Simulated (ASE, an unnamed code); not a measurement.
## Rock-salt MnS, displaced supercell (64 atoms): geometry optimisation

How does rock-salt MnS, displaced supercell (64 atoms) relax, and what do bonds, charges and levels look like afterwards?

Calculated with the unnamed code; Kohn-Sham DFT, RPBE, PAW (set soft_2), plane waves.

Most raw output is cut from this account.

The database entry behind the starting cell differs from later determinations by our own check (an axis about 0.2 % short against later determinations), so it need not match the best structure at ambient conditions.

### Step 1. The structure

The cell holds 64 atoms: 32 Mn and 32 S. Cell: a = 10.314 Å, b = 10.314 Å, c = 10.418 Å, α = 90.0°, β = 90.0°, γ = 90.0°. It derives from MnS (rock-salt), repeated 2×2×2. Rock-salt MnS (a = 5.209 Å), 2 x 2 x 2 conventional cells, biaxial (x, y) strain -1 %; every coordinate displaced by a Gaussian of 0.03 Å.

Before any run, some limits are plain. Without a Hubbard term or exact exchange, open shells on Mn are likely too delocalised. The Brillouin zone is sampled at Γ only, in a cell whose shortest periodic width is 10 Å.

### Step 2. Single point at the start

A single point comes first, to see the forces before anything moves.

Input file input.yaml:

```yaml
crystal:
  lattice:
    - [10.31382, 0.0, 0.0]
    - [0.0, 10.31382, 0.0]
    - [0.0, 0.0, 10.418]
  atoms:
    - { symbol: Mn, position: [0.00077, 0.99461, 0.00536], spin: -4.5 }
    - { symbol: S, position: [0.24968, 0.00621, 0.00059] }
    - { symbol: Mn, position: [0.99927, 0.24787, 0.24722], spin: 4.5 }
    - { symbol: S, position: [0.24772, 0.24884, 0.25022] }
    - { symbol: Mn, position: [0.25029, 0.99694, 0.25237], spin: -4.5 }
    - { symbol: S, position: [0.99458, 0.99988, 0.25019] }
    - { symbol: Mn, position: [0.25071, 0.25079, 0.00446], spin: -4.5 }
    - { symbol: S, position: [0.99823, 0.24947, 0.00605] }
[... 52 atom lines left out ...]
    - { symbol: Mn, position: [0.745, 0.50231, 0.74762], spin: -4.5 }
    - { symbol: S, position: [0.50175, 0.50019, 0.75293] }
    - { symbol: Mn, position: [0.74372, 0.74796, 0.50246], spin: -4.5 }
    - { symbol: S, position: [0.49967, 0.75087, 0.50304] }
magnetization:
  spin_polarized: true
kpoints:
  mp_grid: { grid: [1, 1, 1] }
hamiltonian:
  xc: rpbe
scf:
  occupations: { method: gaussian, width: 0.025 }
  lower_state_search: "off"
output:
  forces: true
  stress: true
  populations: intrinsic
  dos:
    method: { smearing: { sigma: 0.1 } }
    de: 0.1
    projected: { site_lists: { Mn: [Mn], S: [S] } }
  eigenvalues: true
```

Command:

```console
$ dft run input.yaml --threads 4 --pin off --max-ram 8192MiB --backend cpu --events-out ev --progress --plain --runs-dir out
```

Wall time 71 s (4 threads of Arm Neoverse V2, shared host); peak memory 2.9 GiB; 4.7 min of CPU time.

The run gave:

```
free energy                             : -153928.3341 eV
free energy per atom                    : -2405.1302 eV/atom
SCF cycles                              : 21
pressure                                : -0.1968 GPa
r.m.s. force component                  : 0.1744 eV/Å
longest force                           : 0.5539 eV/Å
Fermi energy                            : 10.9 eV
levels partly filled by over 2 per cent : 3
total moment                            : -9.628 μB
absolute moment                         : 141.7 μB
```

The r.m.s. force component of 0.17 eV/Å and the pressure of -0.20 GPa set the starting point.

Length of the force by element:

```csv
element,coordination,atoms,mean length of the force (eV/Å),spread,least,most
Mn,all,32,0.253,0.0998,0.0701,0.453
S,all,32,0.307,0.119,0.0597,0.554
```

### Step 3. Relaxation

The atoms are relaxed in the fixed cell, aiming at the force tolerance of the input.

input.yaml, the sections that differ from step 2:

```yaml
output:
  forces: true
relax:
  f_tol: 0.03
  max_steps: 200
# crystal, magnetization, kpoints, hamiltonian, scf: as in step 2
```

Run time: 4 min. Hardware: 4 threads; peak memory 2.9 GiB; 16 min of CPU time.

Relaxation path:

| step | energy less that of the first step (eV) | largest force component (eV/Å) |
| --- | --- | --- |
| 1 | 0.0000 | 0.4818 |
| 2 | -0.4290 | 0.2588 |
| 3 | -0.4743 | 0.2845 |
| 4 | -0.5885 | 0.0585 |
| 5 | -0.5955 | 0.0338 |
| 6 | -0.5912 | 0.0754 |
| 7 | -0.6008 | 0.0127 |

Relaxation step 6 was tried and not accepted.

The atoms that moved most (Å):

| atom | dx | dy | dz | length |
| --- | --- | --- | --- | --- |
| Mn47 | -0.052 | 0.057 | 0.169 | 0.185 |
| Mn63 | 0.130 | 0.118 | -0.026 | 0.177 |
| Mn29 | -0.014 | -0.166 | -0.001 | 0.167 |
| Mn9 | 0.134 | 0.051 | 0.034 | 0.148 |
| Mn13 | 0.018 | -0.105 | -0.065 | 0.125 |
| Mn39 | -0.049 | -0.023 | 0.111 | 0.123 |
| S30 | -0.097 | -0.057 | 0.048 | 0.122 |
| S42 | 0.037 | 0.105 | 0.030 | 0.115 |

The relaxation changed the energy by -9.39 meV/atom, and atoms moved by 0.082 Å r.m.s., 0.18 Å at most.

### Step 4. Distances and neighbours after relaxation

Bonds before and after, by the cutoffs listed below:

```
pair  bonds before  bonds after  mean before (Å)  mean after (Å)  spread before (Å)  spread after (Å)
Mn-S           192          192            2.588           2.588              0.046             0.033
```

Density 4.17 g/cm³, 17.32 Å³ an atom.

g(r), total and by pair (bins of 0.1 Å):

| r (Å) | total | Mn-Mn | Mn-S | S-S |
| --- | --- | --- | --- | --- |
| 2.45 | 0.00 | 0.00 | 0.00 | 0.00 |
| 2.55 | 8.18 | 0.00 | 16.40 | 0.00 |
| 2.65 | 4.18 | 0.00 | 8.35 | 0.00 |
| 2.75 | 0.00 | 0.00 | 0.00 | 0.00 |
| 2.85 | 0.00 | 0.00 | 0.00 | 0.00 |
| 2.95 | 0.00 | 0.00 | 0.00 | 0.00 |
| 3.05 | 0.00 | 0.00 | 0.00 | 0.00 |
| 3.15 | 0.00 | 0.00 | 0.00 | 0.00 |
| 3.25 | 0.00 | 0.00 | 0.00 | 0.00 |
| 3.35 | 0.00 | 0.00 | 0.00 | 0.00 |
| 3.45 | 0.00 | 0.00 | 0.00 | 0.00 |
| 3.55 | 1.15 | 3.40 | 0.00 | 1.21 |
| 3.65 | 8.95 | 15.90 | 0.00 | 19.90 |
| 3.75 | 2.26 | 5.43 | 0.00 | 3.60 |
| 3.85 | 0.00 | 0.00 | 0.00 | 0.00 |
| 3.95 | 0.00 | 0.00 | 0.00 | 0.00 |
| 4.05 | 0.00 | 0.00 | 0.00 | 0.00 |
| 4.15 | 0.00 | 0.00 | 0.00 | 0.00 |
| 4.25 | 0.02 | 0.00 | 0.05 | 0.00 |
| 4.35 | 0.43 | 0.00 | 0.86 | 0.00 |
| 4.45 | 2.99 | 0.00 | 5.97 | 0.00 |
| 4.55 | 2.01 | 0.00 | 4.02 | 0.00 |
| 4.65 | 0.04 | 0.00 | 0.08 | 0.00 |
| 4.75 | 0.00 | 0.00 | 0.00 | 0.00 |
| 4.85 | 0.00 | 0.00 | 0.00 | 0.00 |
| 4.95 | 0.00 | 0.00 | 0.00 | 0.00 |
| 5.05 | 0.03 | 0.00 | 0.00 | 0.13 |
| 5.15 | 2.33 | 4.98 | 0.00 | 4.33 |
| 5.25 | 0.72 | 1.20 | 0.00 | 1.70 |
| 5.35 | 0.00 | 0.00 | 0.00 | 0.00 |
| 5.45 | 0.00 | 0.00 | 0.00 | 0.00 |
| 5.55 | 0.00 | 0.00 | 0.00 | 0.00 |
| 5.65 | 0.52 | 0.00 | 1.04 | 0.00 |
| 5.75 | 5.57 | 0.00 | 11.10 | 0.00 |
| 5.85 | 3.67 | 0.00 | 7.34 | 0.00 |
| 5.95 | 0.12 | 0.00 | 0.24 | 0.00 |
| 6.05 | 0.00 | 0.00 | 0.00 | 0.00 |
| 6.15 | 0.15 | 0.55 | 0.00 | 0.05 |
| 6.25 | 1.69 | 3.82 | 0.00 | 2.94 |
| 6.35 | 5.41 | 9.15 | 0.00 | 12.50 |
| 6.45 | 0.98 | 2.91 | 0.00 | 1.00 |
| 6.55 | 0.01 | 0.04 | 0.00 | 0.00 |
| 6.65 | 0.00 | 0.00 | 0.00 | 0.00 |
| 6.75 | 0.00 | 0.00 | 0.00 | 0.00 |

Bonds by pair of elements; cutoffs follow the first minimum of g(r), held within bounds set by covalent radii, and pairs that aren't listed don't count as bonded:

```
pair A-B  cutoff (Å)  bonds  mean length (Å)  spread (Å)  shortest (Å)  B about A  A about B
    Mn-S        3.02    192             2.59       0.033          2.50          6          6
```

How many atoms have how many bonded neighbours:

```csv
element,mean,6
Mn,6,32
S,6,32
```

Bond angles (no mean is given where the spread exceeds 20°):

```
  angle  count  mean (°)  spread (°)
 S-Mn-S    480         -           -
Mn-S-Mn    480         -           -
```

First main peaks of g(r), for some of the pairs, lie near 3.66 Å (Mn-Mn), 2.59 Å (Mn-S) and 3.66 Å (S-S). With the cutoffs above, all Mn atoms have 6 and all S atoms have 6 bonded neighbours.

### Step 5. Single point at the relaxed geometry

The electronic structure is read at the final geometry, in a run of its own.

Input file input.yaml:

```yaml
crystal:
  lattice:
    - [10.31382, 0.0, 0.0]
    - [0.0, 10.31382, 0.0]
    - [0.0, 0.0, 10.418]
  atoms:
    - { symbol: Mn, position: [0.99442, 0.99892, 0.00247], spin: -4.5 }
    - { symbol: S, position: [0.24814, 0.99808, 0.00095] }
    - { symbol: Mn, position: [0.99936, 0.2497, 0.2479], spin: 4.5 }
    - { symbol: S, position: [0.24949, 0.2453, 0.25112] }
    [... 54 atom lines left out ...]
    - { symbol: Mn, position: [0.50221, 0.74232, 0.74942], spin: 4.5 }
    - { symbol: S, position: [0.7503, 0.74792, 0.74833] }
    - { symbol: Mn, position: [0.74963, 0.50262, 0.7487], spin: -4.5 }
    - { symbol: S, position: [0.50218, 0.49713, 0.75007] }
    - { symbol: Mn, position: [0.75632, 0.75941, 0.49998], spin: -4.5 }
    - { symbol: S, position: [0.49937, 0.75514, 0.49997] }
magnetization:
  spin_polarized: true
kpoints:
  mp_grid: { grid: [1, 1, 1] }
hamiltonian:
  xc: rpbe
scf:
  occupations: { method: gaussian, width: 0.025 }
  lower_state_search: "off"
output:
  forces: true
  stress: true
  populations: true
  dos:
    method: { smearing: { sigma: 0.1 } }
    de: 0.1
    projected: { site_lists: { Mn: [Mn], S: [S] } }
  eigenvalues: true
  write_density: true
  write_potential: true
  volumetric_format: npy
  elf: true
```

Wall time 71 s (4 threads); peak memory 3 GiB.

Numbers from this run:

* free energy: -153928.9349 eV
* free energy per atom: -2405.1396 eV/atom
* SCF cycles: 19
* pressure: -0.4603 GPa
* r.m.s. force component: 0.00376 eV/Å
* longest force: 0.01419 eV/Å
* Fermi energy: 10.89 eV
* levels partly filled by over 2 per cent: 2
* total moment: -9.971 μB
* absolute moment: 141.7 μB
* spilling of the projection: 0.006051

Löwdin charges by element (they lack the spilled electrons, 0.064 e an atom on average):

| element | coordination | atoms | mean charge (e) | spread | least | most |
| --- | --- | --- | --- | --- | --- | --- |
| Mn | all | 32 | 0.967 | 0.0291 | 0.920 | 1.05 |
| S | all | 32 | -0.840 | 0.016 | -0.869 | -0.811 |

Magnetic moments by element:

```
element  coordination  atoms  mean moment (μB)  spread    least    most
     Mn           all     32            -0.278    4.05    -4.26    4.14
      S           all     32           -0.0094  0.0212  -0.0442  0.0389
```

States in the cell by windows of 1 eV, zero at the Fermi level; the larger projections on atomic orbitals stand beside the total:

```
from (eV)  to (eV)  total up  total down  Mn d   S p  Mn s   S s
      -14      -13      26.8        26.5   1.9   0.4   3.4  47.3
      -13      -12       0.4         0.3   0.1   0.0   0.0   0.6
      -12       -8       0.0         0.0   0.0   0.0   0.0   0.0
       -8       -7       2.1         2.7   0.5   3.2   1.1   0.0
       -7       -6      10.4        12.1   3.3  15.4   3.1   0.5
       -6       -5      27.3        26.5  12.8  37.0   2.4   0.7
       -5       -4      31.1        30.5  23.7  35.6   1.4   0.3
       -4       -3      34.7        39.0  42.9  29.4   0.2   0.2
       -3       -2      43.0        47.3  64.2  22.9   1.5   0.9
       -2       -1      15.9        14.0  17.0  10.6   1.0   0.9
       -1        0       6.7         8.8   9.1   5.2   0.5   0.3
        0        1      27.7        24.2  44.1   2.6   2.4   0.6
        1        2      44.3        40.4  71.3   4.5   5.5   1.3
        2        3      18.4        16.9  19.7   7.6   2.0   1.1
        3        4       2.6         2.3   0.5   0.3   0.3   0.1
        4        5      19.1        19.6   2.2   3.2   6.4   0.7
```

Between -26 and -14 eV lie 10 more states.

The stored curve holds about 416 of the 672 electrons; the rest, give or take the few that broadening carries across the Fermi level, lie in deeper levels below its range.

The levels nearest the highest filled one (over half full), pooled over k-points and spins:

```csv
level less the highest filled one (eV),occupation
-0.381,1
-0.357,1
-0.338,1
-0.247,1
-0.0307,1
0,0.945
0.059,0.041
0.0666,0.015
0.174,0
0.241,0
0.241,0
0.331,0
```

Spin density in the ac plane at fractional y = 0.001, with atoms of Mn and S within 0.2 Å of it.

Ten even steps from '_' (-6.3 e/Å³) to '@' (6.6 e/Å³), each cell a mean:
```
::--====================++**%%**++======================::
========================++++++++++========================
==========================================================
==========================================++++============
==============--========================++****++==========
============::__::====================++**@@@@**++========
============--..--====================++++####++++========
========================================++++++++==========
==========================================================
++========================================================
**++++======================----======================++++
@@##++====================--____--====================++##
##**++====================--....--====================++**
++++====================================================++
==========================================================
==========================================++++============
============------======================++****++==========
============::__::====================++**@@@@**++========
============--..--====================++++####++++========
========================================++++++++==========
==========================================================
==========================================================
--======================++++++++++======================--
__--====================++##@@##++====================--__
```
Columns run along a (10.3 Å), rows up along c (10.4 Å). Atoms in or near the plane, at fractional coordinates: Mn at (0.99, 0.00), S at (0.25, 0.00), Mn at (0.25, 0.25), S at (0.00, 0.25), Mn at (0.01, 0.50), S at (0.25, 0.50), Mn at (0.25, 0.75), S at (0.00, 0.75), Mn at (0.49, 0.00), S at (0.74, 0.00), Mn at (0.75, 0.25), S at (0.50, 0.25), Mn at (0.51, 0.50), S at (0.75, 0.50) and more.

ELF in the ac plane at fractional y = 0.001, with atoms of Mn and S within 0.2 Å of it. It is the smooth field of the valence electrons, not physical close to the nuclei.

Ten even steps from '_' (0.07) to '@' (0.87), each cell a mean:
```
%%++..::%%@@**--**@@##::--##@@##--..++@@%%--==%%@@==..==%%
--..__..++%%@@@@@@%%++..__::==::..__--##@@@@@@@@##::__..--
::::..__..==******==..__..::--::::....--++****++::__....::
%%%%**::____......____::**%%@@%%##==..__........__..==##%%
%%@@@@**....==++==....++@@@@##%%@@##--..--****--..--##@@%%
__**@@##..--%%@@%%--..##@@**__::%%@@==::**@@@@**::--%%%%::
::##@@**..--##%%##--..**@@##--++@@%%--..++%%%%++..--%%@@==
@@@@%%==....::--::....==%%@@@@@@%%**::__..::--..__::**@@@@
**++--..__..::::::..__..--++****==::__..::----::..__::==**
::..____--**%%@@%%##--____......____..++%%@@@@%%**::____..
##++....**@@%%##%%@@##::..--++++--..--%%@@####@@@@++..::++
@@%%--::##@@==__--@@%%--::**@@@@**::==@@%%..__**@@**..==%%
%%**::::##@@**--++@@%%::..++%%%%++..--%%@@++==%%@@++..--**
--::__..++%%@@@@@@@@++..__..----..__::**@@@@@@@@##--____::
--::..__..==******==..__..::::::....__::==++++++::__..::--
@@%%**--____......____::++%%%%%%##==..____....____..==##@@
**%%@@**....++**++....++@@@@##%%@@##--..--****--..--%%@@%%
__++@@##..==%%@@%%==..##@@**__::%%@@--..**@@@@**..--%%%%::
--##@@**..--**%%##--..**@@##::==@@%%--..++%%%%++..--%%@@++
@@@@%%==..__::--::__..==%%@@@@@@@@**::__..::--..__::**%%@@
**++--..__::::--::..__..--**##**++::__..::::::::..__::==++
....____--##%%@@%%##--____......____..++%%@@%%##++..____..
**--..::##@@%%##%%@@**....==**==....++@@@@##%%@@%%--..--**
@@**::::%%@@==__==@@##::--%%@@%%==..**@@**__..%%@@==..++@@
```
Columns run along a (10.3 Å), rows up along c (10.4 Å). Atoms in or near the plane, at fractional coordinates: Mn at (0.99, 0.00), S at (0.25, 0.00), Mn at (0.25, 0.25), S at (0.00, 0.25), Mn at (0.01, 0.50), S at (0.25, 0.50), Mn at (0.25, 0.75), S at (0.00, 0.75), Mn at (0.49, 0.00), S at (0.74, 0.00), Mn at (0.75, 0.25), S at (0.50, 0.25), Mn at (0.51, 0.50), S at (0.75, 0.50) and more.

Mean Löwdin charges: Mn +0.97, S -0.84 e (they miss 0.61 % of the electrons, so they add up to more than the cell's charge). The cell holds a total moment of -9.97 μB, from site moments of up to 4.3 μB that point both ways; no search proves this magnetic order the lowest. Within 0.4 eV of the Fermi level the largest share is Mn d (74 % of the projected weight).

The surroundings of Mn57, whose charge lies farthest from its element's mean, nearest first, numbered as they follow in the input and with coordinates relative to it.

| atom | x | y | z | distance (Å) | bonds | Löwdin charge (e) | moment (μB) |
| --- | --- | --- | --- | --- | --- | --- | --- |
| Mn57 | 0.00 | 0.00 | 0.00 | 0.00 | 6 | 1.05 | -4.26 |
| S26 | -2.58 | -0.02 | 0.00 | 2.58 | 6 | -0.87 | -0.02 |
| S64 | -0.01 | 2.58 | -0.02 | 2.58 | 6 | -0.86 | 0.00 |
| S62 | 0.02 | -0.08 | 2.58 | 2.58 | 6 | -0.85 | -0.03 |
| S58 | 2.58 | -0.02 | 0.00 | 2.58 | 6 | -0.86 | -0.04 |
| S54 | -0.03 | -0.09 | -2.61 | 2.61 | 6 | -0.84 | -0.01 |
| S48 | 0.00 | -2.62 | 0.02 | 2.62 | 6 | -0.85 | -0.04 |
| Mn59 | 0.02 | 2.45 | 2.58 | 3.56 | 6 | 1.00 | 4.12 |
| Mn47 | 2.55 | -2.55 | 0.10 | 3.61 | 6 | 0.92 | 3.90 |
| Mn31 | -2.54 | 2.56 | -0.02 | 3.61 | 6 | 0.92 | 3.91 |
| Mn51 | 0.01 | 2.50 | -2.62 | 3.62 | 6 | 0.99 | 4.10 |
| Mn61 | 2.57 | -0.02 | 2.57 | 3.64 | 6 | 0.92 | -3.94 |
| Mn29 | -2.58 | -0.19 | 2.57 | 3.65 | 6 | 0.97 | 4.04 |

The column of bonds counts only the pairs Mn-S within 3.02 Å; other neighbours, such as metal atoms beside each other in a compound, aren't counted, and periodic images can show an atom twice.

### Step 6. What came out

```
energy change in the relaxation : -9.387 meV/atom
r.m.s. displacement             : 0.082 Å
largest displacement            : 0.185 Å
free energy per atom            : -2405.1396 eV/atom
density                         : 4.171 g/cm³
pressure                        : -0.4603 GPa
r.m.s. force component          : 0.00376 eV/Å
wall time of the 3 DFT runs     : 6.4 min
```

What this shows: Relaxation lowers the energy by 9.39 meV/atom and moves atoms by 0.082 Å r.m.s.; the r.m.s. force component goes from 0.17 to 0.0038 eV/Å, the pressure goes from -0.20 to -0.46 GPa. By the final cutoffs no bond was broken or made. From the first step to the last the energy fell by 0.601 eV, and the largest move was 0.19 Å (Mn47). The Mn-S bonds go from 2.588 Å (spread 0.046) to 2.588 Å (spread 0.033). With the cutoffs above, all Mn atoms have 6 and all S atoms have 6 bonded neighbours. 2 levels are partly filled, by over 2 % (at Γ alone): no clear gap opens at this level. The cell holds a total moment of -9.97 μB, from site moments of up to 4.3 μB that point both ways; no search proves this magnetic order the lowest.

What to keep in mind: In the spin-polarised runs the search for a state of lower energy was switched off. The run was spin polarised, started with 15 moments up and 17 down in a pattern of our own, ending at -10.0 μB in the cell; that starting order needn't be the real material's, and it bears on forces, charges and levels.

[Logs are printed without paths, hosts, clocks, repeated set-up lines and the standing remarks that a program may print on its own settings, such as how far it seeks lower states.]

[Hosts, paths, dates, database ids (printed as entryN), source tags and the programs' standing remarks are cut or masked in the printed files.]
